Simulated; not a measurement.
# Calculated records

Some values are withheld and marked by numbers in brackets.

**Lattice dynamics of CdS (Hawleyite, F-43m)**

Symmetry: F-43m, No. 216, cubic system. Conventional cell: a = 5.927 Å, b = 5.927 Å, c = 5.927 Å, α = 90.00°, β = 90.00°, γ = 90.00°. Nearest to Cd lie 4 S at 2.57 Å. Nearest to S lie 4 Cd at 2.57 Å. Farther neighbours and most contacts between anions are not listed.

```xyz
2
Lattice="0.0000 2.9634 2.9634 2.9634 0.0000 2.9634 2.9634 2.9634 0.0000" Properties=species:S:1:pos:R:3 pbc="T T T"
Cd    0.0000    0.0000    0.0000
S     1.4817    1.4817    1.4817
```

| Quantity | Value |
| --- | --- |
| method | DFT PBE, scalar-relativistic, plane waves, PAW; PAW set soft_1 |
| program | unnamed code |
| settings of one run | cutoff 420 eV, 8×8×8 k-mesh, fixed occupations, PAW set soft 1 |
| cost | 3 runs, 2.3 min in all on 4 threads of Intel Xeon at 2.50GHz (Skylake/Cascade Lake), shared host (the runs of this entry) |
| notes | The program’s warnings: field response mesh resolution. With the field response the log warns that the k mesh is coarse for the force constants too, so the frequencies may not be converged. These are harmonic frequencies at zero temperature: anharmonic shifts, linewidths and thermal expansion are left out. |
| space group after relaxation (within 0.01 Å) | F-43m |
| volume per atom | 26.0 Å³ |
| gap on the k-mesh | 1.04 eV |
| highest optical mode at the zone centre (no LO-TO term) | 216 cm⁻¹ |
| top of the zone-centre spectrum with the field | [1] |
| lowest optical zone-centre mode | 216 cm⁻¹ |
| mean high-frequency dielectric constant | 6.25 |
| mean static dielectric constant | 10.3 |
| largest Born charge (third of the trace) | 2.23 e |
| imaginary modes at Γ (the only wavevector solved) | none |

Q: Give the missing entries.

[1] top of the zone-centre spectrum with the field (CdS (Hawleyite, F-43m)): 277 cm⁻¹. With the macroscopic field of the longitudinal modes the top of the zone-centre spectrum lies at 277 cm⁻¹, against 216 cm⁻¹ without it.

[Logs are printed without paths, hosts, clocks, repeated set-up lines and the standing remarks that a program may print on its own settings, such as how far it seeks lower states.]

[Hosts, paths, dates, database ids (printed as entryN), source tags and the programs' standing remarks are cut or masked in the printed files.]
